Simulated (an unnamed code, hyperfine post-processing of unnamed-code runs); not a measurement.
# From spin density to shift: 31P in LiFePO4

A spin-polarised calculation (DFT, PBEsol+U, plane-wave PAW, default files (PAW set soft_2), collinear spin, scalar-relativistic; the unnamed code) with all Fe moments parallel (S = 2 each) puts a spin density ρ↑ − ρ↓ of 0.3637 e/Å³, counted along the moments, at one P nucleus (6 Fe through links of 129 to 132° (6)). Take g = 2, spin-only moments and Θ = 0 K (a pure Curie law); γ/2π of 31P is 17.2515 MHz/T.

**Task.** Find the contact field, the hyperfine constant and the contact shift at 320 K and 270 K, supposing that the crystal is a paramagnet with these local moments at both.

1. A spin density ρ_s carries a moment density μB ρ_s, and the contact field is B_c = (2μ₀/3) μB ρ_s. For 1 e/Å³ that is 7.769 T, so B_c = 2.826 T.

2. With H = A S·I summed over the ions, A = γB_c/(2πS) = 17.2515 × 2.826 / 2 = 24.4 MHz.

3. In a field B0 the paramagnet reaches only a fraction of saturation, M/M_sat = g μB (S + 1) B0 / [3 k_B (T − Θ)]. At 320 K this is 4.1982e-03 per tesla, or 3.95 % at 9.4 T.

4. The shift is that fraction of B_c over B0, so B0 drops out: δ = 2.826 × 4.1982e-03 × 10⁶ = 11900 ppm at 320 K.

5. At 270 K it scales by (320 − Θ)/(270 − Θ) = 1.185, to 14100 ppm.

6. The sign says that the spin at the nucleus is parallel to the Fe moments, as where half-filled orbitals delocalise onto the site. Over this level and the 2 others of the session's ladder with the same moment and an open gap (any hybrids aside), the field runs from 2.83 to 2.94 T. Spin flips in this cell gave a rough Θ of -33 K, not relied on, which would scale the first shift by 0.91. Orbital and pseudocontact parts are not included.

Cost of the run (unnamed code, SCF and fields at the nuclei, PBEsol+U, spin-polarised, LiFePO4, 14 atoms, k-mesh 5×5×4, cutoff 420 eV): 1.7 min of wall time on 4 threads of Arm Neoverse V1, shared host.

[Hosts, paths, dates, database ids (printed as entryN), source tags and the programs' standing remarks are cut or masked in the printed files.]
